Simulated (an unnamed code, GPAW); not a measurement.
## Energy-loss spectra of SnS2 (model structure) at finite momentum

What would EELS show for SnS2 (model structure) at finite q? The cell was made here by substitution or stacking, whether or not such a phase is known. The cell is first relaxed with the unnamed code.

Method: DFT, PBE, plane-wave PAW (GPAW data sets), scalar-relativistic, RPA, finite momentum transfer, in GPAW 26.7.0.

## (1) Starting point

The cell holds 3 atoms: 1 Sn and 2 S. Its edges and angles: a = 3.238 Å, b = 3.238 Å, c = 29.204 Å, α = 90.0°, β = 90.0°, γ = 120.0°. All Ti replaced by Sn in a single layer of TiS2. Vacuum lies along c. The height across the vacuum is the one that the program set for its solve, not the one typed.

## (2) Relaxation

Spectra hang on bond lengths, so the cell is first brought to its minimum.

This step: DFT, PBE, plane-wave PAW, default files, scalar-relativistic, relaxation (unnamed code).

The input, input.yaml:

```yaml
crystal:
  lattice:
    - [3.2377113504, 2.9e-09, 0.0]
    - [-1.6188556777, 2.8039402782, 0.0]
    - [0.0, 0.0, 18.8475]
  atoms:
    - { symbol: Sn, position: [0.0, 0.0, 0.5] }
    - { symbol: S, position: [0.3333333333, 0.6666666667, 0.42831817] }
    - { symbol: S, position: [0.6666666667, 0.3333333333, 0.57168183] }
  periodic: [true, true, false]
kpoints:
  mp_grid: { grid: [8, 8, 1] }
scf:
  occupations: { method: fermi_dirac, width: 0.05 }
hamiltonian:
  xc: pbe
output:
  forces: true
  stress: true
relax:
  f_tol: 0.02
  max_steps: 50
  cell: {}
```

Run with:

```
> dft run input.yaml --threads 1 --pin off --max-ram 4096MiB --backend cpu --events-out ev --progress --plain --runs-dir out
```

Numbers of over 12 decimals in the logs are rounded to 6 here.

What it wrote:

```text
[...]
F+E_penalty+E_count = -7829.47740390 eV   max|allowed force component| = 7.338e-4 eV/Å   (the final SCF, on the basis selected at the relaxed cell)
  cell:  # Å, volume = 346.3809 Å³
    - [3.700750, 3.307169508867797e-9, 0]
    - [-1.850375, 3.204944, 0]
    - [0, 0, 29.204093]
  atoms:
    - { symbol: Sn, position: [0, 0, 0.322686] }
    - { symbol: S, position: [0.333333, 0.666667, 0.272055] }
    - { symbol: S, position: [0.666667, 0.333333, 0.373317] }
[key lines of the parts left out:]
SCF converged after 6 iterations
Free energy (F): -7829.477404 eV
Fermi energy:    -6.016009 eV
P = ½ c Tr σ = 0.0149 N/m
```

It took 30 s on 1 thread of Arm Neoverse V1, shared host; peak memory 0.47 GiB.

With the open boundary the program solves in a cell lengthened to 29.2 Å along the normal; volumes below are of that cell.

The steps of the relaxation:

| step | energy less that of the first step (eV) | largest force component (eV/Å) | volume (Å³) |
| --- | --- | --- | --- |
| 1 | 0.0000 | 5.7239 | 265.12 |
| 2 | -1.9871 | 0.8941 | 279.77 |
| 3 | -2.6174 | 0.5770 | 307.25 |
| 4 | -2.8669 | 0.1541 | 334.05 |
| 5 | -2.8869 | 0.0295 | 343.52 |
| 6 | -2.8874 | 0.0065 | 345.50 |
| 7* | -2.9003 | 0.0142 | 345.50 |
| 8 | -2.9004 | 0.0007 | 346.38 |
| 9* | -2.9004 | 0.0007 | 346.38 |

Relaxation steps marked * repeat the geometry before them on a plane-wave basis chosen anew for their cell, so energy and pressure can jump there.

Forces are held to the 12 operations that the run works with; a distortion that breaks them can't arise in this run.

| cell as run | before | after | change |
| --- | --- | --- | --- |
| a (Å) | 3.238 | 3.701 | +14.3 % |
| b (Å) | 3.238 | 3.701 | +14.3 % |

The atoms that moved most (Å, along periodic axes as changes of fractional coordinates times the final cell, across vacuum about the mean position):

| atom | dx | dy | dz | length |
| --- | --- | --- | --- | --- |
| S2 | 0.000 | 0.000 | -0.128 | 0.128 |
| S3 | 0.000 | 0.000 | 0.128 | 0.128 |

The relaxed structure:

```
Sn S
1.0
     3.70075    0.00000    0.00000
    -1.85038    3.20494    0.00000
     0.00000    0.00000   29.20409
Sn S
1 2
Direct
  0.00000 0.00000 0.32269
  0.33333 0.66667 0.27206
  0.66667 0.33333 0.37332
```

The relaxation ends with a largest force component of 7.3e-4 eV/Å.

## (3) Ground state

The self-consistent density comes first; it also tells whether there is a gap, which decides the occupations and the need for a Drude term.

This step: DFT, PBE, plane-wave PAW (GPAW data sets), scalar-relativistic, ground state (GPAW 26.7.0).

The cell differs from the one that the last finished run ended in (c 29.204 → 18.848 Å).

The input, gs.py:

```python
from ase import Atoms
from ase.dft.bandgap import bandgap
from gpaw import GPAW, PW, FermiDirac

atoms = Atoms(['Sn', 'S', 'S'],
              cell=[[3.700750189009, 0.000000003324, 0.000000000000],
                    [-1.850375097384, 3.204943675080, 0.000000000000],
                    [0.000000000000, 0.000000000000, 18.847500000000]],
              scaled_positions=[[0.000000000000, 1.000000000000, 0.500000000000],
                                [0.333333333333, 0.666666666667, 0.421547747600],
                                [0.666666666667, 0.333333333333, 0.578452252400]],
              pbc=[True, True, False])
atoms.calc = GPAW(mode=PW(450), xc='PBE', kpts={'size': (7, 7, 1), 'gamma': True},
                  occupations=FermiDirac(0.05), maxiter=150, txt='gs.txt')
print('energy (eV)', atoms.get_potential_energy())
print('Fermi level (eV)', atoms.calc.get_fermi_level())
print('valence electrons', atoms.calc.get_number_of_electrons())
print('gap (eV)', bandgap(atoms.calc, output=None)[0])
print('direct gap (eV)', bandgap(atoms.calc, direct=True, output=None)[0])
atoms.calc.write('gs.gpw')
```

Run with:

```
> OMP_NUM_THREADS=1 python gs.py
```

What it wrote:

```text
__  _  _
 | _ |_)|_||  |
 |__||  | ||/\| - 26.7.0

Versions:
  Python: 3.12.14
  ASE:    3.29.0
  Numpy:  2.5.5
  Scipy:  1.18.1
  Libxc:  7.0.0

Input parameters:
  mode=PW(ecut=450.000000),
  kpts=MonkhorstPack(size=(7, 7, 1), gamma=True),
  maxiter=150,
  occupations=Occupations(name='fermi-dirac', width=0.05, fixmagmom=False),
  xc=XC(name='PBE')

Diagonalizing LCAO Hamiltonian
Converting LCAO to pw mode

[...]
|         15 |         2.001 |     0.000 |
|         16 |         2.001 |     0.000 |

Gap: 1.673 eV
Transition (v -> c):
  (s=0, k=1, n=12, [0.14, 0.00, 0.00]) -> (s=0, k=5, n=13, [0.43, 0.00, 0.00])
Direct/indirect transitions are different
Direct gap: 1.890 eV
Transition at: (s=0, k=5, n=12, [0.43, 0.00, 0.00])
vacuum-level: 3.434  # V

--- standard output ---
energy (eV) -13.363374
Fermi level (eV) -2.550340
valence electrons 26.0
gap (eV) 1.673189
direct gap (eV) 1.889691
[key lines of the parts left out:]
Converged in 10 steps
Free energy:     -13.363374
dipole moment: (-6.146407, -10.645889, 0.000014)  # |e|*Ang
```

Numbers from this step:

* energy: -13.36 eV
* Fermi energy: -2.550 eV
* gap on the k-mesh: 1.673 eV
* direct gap on the mesh: 1.890 eV
* electrons: 26

There is a gap, 1.67 eV on this mesh (points off the mesh can give less).

## (4) Bands for the response

At the fixed density, many empty bands are solved on the mesh of the response, since the spectrum sums over them.

This step: DFT, PBE, plane-wave PAW (GPAW data sets), scalar-relativistic, bands at fixed density (GPAW 26.7.0).

The input, nscf.py:

```python
from ase.dft.bandgap import bandgap
from gpaw import GPAW, FermiDirac

calc = GPAW('gs.gpw').fixed_density(kpts={'size': (17, 17, 1), 'gamma': True}, nbands=57, convergence={'bands': 51},
                                    occupations=FermiDirac(0.001), txt='nscf.txt')
print('gap (eV)', bandgap(calc, output=None)[0])
print('direct gap (eV)', bandgap(calc, direct=True, output=None)[0])
print('top band over the Fermi level (eV)', min(calc.get_eigenvalues(kpt=k)[50] for k in range(len(calc.get_ibz_k_points()))) - calc.get_fermi_level())
calc.write('full.gpw', mode='all')
```

Run with:

```
> OMP_NUM_THREADS=1 python nscf.py
```

What it wrote:

```text
Diagonalizing LCAO Hamiltonian
Converting LCAO to pw mode
convergence criteria:
- Maximum integral of absolute [eigenst]ate change: 4e-08 eV^2 / valence electron
maximum number of iterations: 150

SCF iterations
|iter     |      energy | eigst |  dens |
|iter:   1||             | +3.54 |       |
|iter:   2||             | +2.15 |       |
|iter:   3||             | +1.25 |       |
[...]
|iter:  14||             | -6.88 |       |
|iter:  15||             | -7.27 |       |
|iter:  16||             | -7.63c|       |
SCF steps: 16
  __  _  _
 | _ |_)|_||  |
 |__||  | ||/\| - 26.7.0

Versions:
  Python: 3.12.14
  ASE:    3.29.0
  Numpy:  2.5.5
  Scipy:  1.18.1
  Libxc:  7.0.0

Input parameters:
  mode=PW(ecut=450.000000),
  convergence={'bands': 51},
  gpts=array([20, 20, 96]),
  kpts=MonkhorstPack(size=(17, 17, 1), gamma=True),
  maxiter=150,
  nbands=57,
  occupations=Occupations(name='fermi-dirac', width=0.001, fixmagmom=False),
  parallel={},
  xc=XC(name='PBE')

--- standard output ---
gap (eV) 1.600092
direct gap (eV) 1.826320
top band over the Fermi level (eV) 18.789629
```

This step gave:

```
gap on the k-mesh      : 1.600 eV
direct gap on the mesh : 1.826 eV
```

## (5) Loss at finite momentum

At finite momentum transfer the loss function −Im 1/ε shows plasmons and single-particle transitions.

This step: DFT, PBE, plane-wave PAW (GPAW data sets), scalar-relativistic, RPA, finite momentum transfer (GPAW 26.7.0).

The input, eels.py:

```python
import numpy as np
from gpaw.response.df import DielectricFunction

df = DielectricFunction('full.gpw', frequencies={'type': 'nonlinear', 'domega0': 0.03, 'omega2': 8},
                        ecut=50,
                        eta=0.1,
                        nbands=51,
                        truncation='2D',
                        txt='df.txt')
for i, q_c in enumerate([[0.0588235294, 0.0588235294, 0.0000000000], [0.1176470588, 0.1176470588, 0.0000000000], [0.1764705882, 0.1764705882, 0.0000000000], [0.3529411765, 0.3529411765, 0.0000000000], [0.4705882353, 0.4705882353, 0.0000000000]]):
    df.get_eels_spectrum(xc='RPA', q_c=np.array(q_c), filename=f'eels_{i}.csv')
```

Run with:

```
> OMP_NUM_THREADS=1 python eels.py
```

What it wrote:

```text
Using integrator: PointIntegrator
NonLinearFrequencyDescriptor(from 0.000 to 42.305 eV, 443 points)
Nonperiodic BCs:  [False False  True]
Using integrator: PointIntegrator
NonLinearFrequencyDescriptor(from 0.000 to 42.305 eV, 443 points)
Nonperiodic BCs:  [False False  True]

Calculating chi0 body with:
    Ground state adapter containing:
    Number of spins: 1
    Number of kpoints: 289
    Number of irreducible kpoints: 33
    Number of completely occupied states: 13
    Number of partially occupied states: 13

    Linear response parametrization:
    q_c: [0.0588235294, 0.0588235294, 0.0]
    Number of frequency points: 443
    Planewave cutoff: 50.0
    Number of bands: 51
    Number of planewaves: 173
    Broadening (eta): 0.1

Integrating chi0 body.

Symmetries of q_c:
    Direct symmetries (Uq -> q): 2
    Indirect symmetries (TUq -> q): 0
In total 2 allowed symmetries.

153 groups of equivalent kpoints. 47.058824% reduction.

Integral kind: spectral function
```

Numbers from this step:

```
centre of weight of the strongest loss peak in the window : 11.55 eV
```

The loss function −Im 1/ε(q,E) has structure finer than the step of the table below, so its rows give means over 0.5 eV, whole bins alone (the curve runs from 0 to 18.7 eV). Peaks (eV: height): q = 0.20 Å⁻¹ 8.33: 0.905, 11.18: 1.11; q = 0.40 Å⁻¹ 8.83: 0.433, 15.44: 0.667; q = 0.60 Å⁻¹ 9.02: 0.288, 17.50: 0.493; q = 1.20 Å⁻¹ 3.89: 0.0629, 11.40: 0.187, 13.08: 0.205, 14.68: 0.209; q = 1.60 Å⁻¹ 15.44: 0.162, 18.50: 0.190.

The momentum lies along (0.50, 0.87, 0.00); shown as far as the bands summed reach, 19 eV; for a sheet the height is as the program scales it. Table of loss function −Im 1/ε(q,E) by energy loss; means over each step:

| energy loss (eV) | q = 0.20 Å⁻¹ | q = 0.40 Å⁻¹ | q = 0.60 Å⁻¹ | q = 1.20 Å⁻¹ | q = 1.60 Å⁻¹ |
| --- | --- | --- | --- | --- | --- |
| 0.5 | 7.9e-4 | 4.3e-4 | 3.5e-4 | 2.5e-4 | 1.4e-4 |
| 1.0 | 0.00173 | 9.5e-4 | 7.6e-4 | 5.8e-4 | 3.2e-4 |
| 1.5 | 0.00332 | 0.00185 | 0.00150 | 0.00141 | 1.0e-3 |
| 2.0 | 0.0105 | 0.00578 | 0.00521 | 0.00696 | 0.00311 |
| 2.5 | 0.0251 | 0.0144 | 0.0121 | 0.0128 | 0.00468 |
| 3.0 | 0.0461 | 0.0351 | 0.0387 | 0.0239 | 0.00751 |
| 3.5 | 0.0676 | 0.0431 | 0.0510 | 0.0433 | 0.0197 |
| 4.0 | 0.0759 | 0.0377 | 0.0278 | 0.0475 | 0.0209 |
| 4.5 | 0.116 | 0.0353 | 0.0253 | 0.0207 | 0.0140 |
| 5.0 | 0.117 | 0.0545 | 0.0291 | 0.0182 | 0.0167 |
| 5.5 | 0.163 | 0.0657 | 0.0509 | 0.0237 | 0.0262 |
| 6.0 | 0.273 | 0.0917 | 0.0645 | 0.0232 | 0.0340 |
| 6.5 | 0.273 | 0.125 | 0.0724 | 0.0337 | 0.0353 |
| 7.0 | 0.303 | 0.148 | 0.0960 | 0.0632 | 0.0503 |
| 7.5 | 0.469 | 0.184 | 0.141 | 0.0605 | 0.0430 |
| 8.0 | 0.747 | 0.325 | 0.211 | 0.0589 | 0.0365 |
| 8.5 | 0.782 | 0.416 | 0.246 | 0.0700 | 0.0383 |
| 9.0 | 0.610 | 0.399 | 0.270 | 0.0851 | 0.0487 |
| 9.5 | 0.630 | 0.335 | 0.255 | 0.0772 | 0.0500 |
| 10.0 | 0.784 | 0.341 | 0.242 | 0.0891 | 0.0515 |
| 10.5 | 0.857 | 0.351 | 0.206 | 0.109 | 0.0546 |
| 11.0 | 1.04 | 0.417 | 0.226 | 0.133 | 0.0772 |
| 11.5 | 0.896 | 0.435 | 0.245 | 0.168 | 0.0836 |
| 12.0 | 0.899 | 0.438 | 0.293 | 0.144 | 0.0982 |
| 12.5 | 0.888 | 0.500 | 0.319 | 0.146 | 0.106 |
| 13.0 | 0.890 | 0.532 | 0.320 | 0.186 | 0.0982 |
| 13.5 | 0.801 | 0.569 | 0.354 | 0.187 | 0.109 |
| 14.0 | 0.734 | 0.574 | 0.339 | 0.170 | 0.144 |
| 14.5 | 0.680 | 0.608 | 0.373 | 0.188 | 0.151 |
| 15.0 | 0.633 | 0.610 | 0.398 | 0.184 | 0.143 |
| 15.5 | 0.580 | 0.645 | 0.440 | 0.156 | 0.152 |
| 16.0 | 0.509 | 0.579 | 0.408 | 0.143 | 0.135 |
| 16.5 | 0.473 | 0.570 | 0.428 | 0.158 | 0.127 |
| 17.0 | 0.389 | 0.580 | 0.467 | 0.166 | 0.136 |
| 17.5 | 0.291 | 0.511 | 0.484 | 0.179 | 0.147 |
| 18.0 | 0.276 | 0.458 | 0.480 | 0.198 | 0.165 |

## (6) Outcome

| Quantity | Value |
| --- | --- |
| centre of weight of the strongest loss peak in the window (loss at finite momentum, q = 0.20 per Å) | 11.5 eV |

At q = 0.20 Å⁻¹ the loss function has distinct maxima near 8.3 eV, 11.2 eV, 12.2 eV and 12.9 eV. Heights and fine structure depend on the k-mesh and the broadening typed. The window ends at 19 eV, and stronger loss can lie above it. Excitons are missing, and the PBE gap shifts the onset of loss.

[Machine, clock and banner lines and Python warnings are left out of the logs.]

[Logs are printed without paths, hosts, clocks, repeated set-up lines and the standing remarks that a program may print on its own settings, such as how far it seeks lower states.]

[Hosts, paths, dates, database ids (printed as entryN), source tags and the programs' standing remarks are cut or masked in the printed files.]
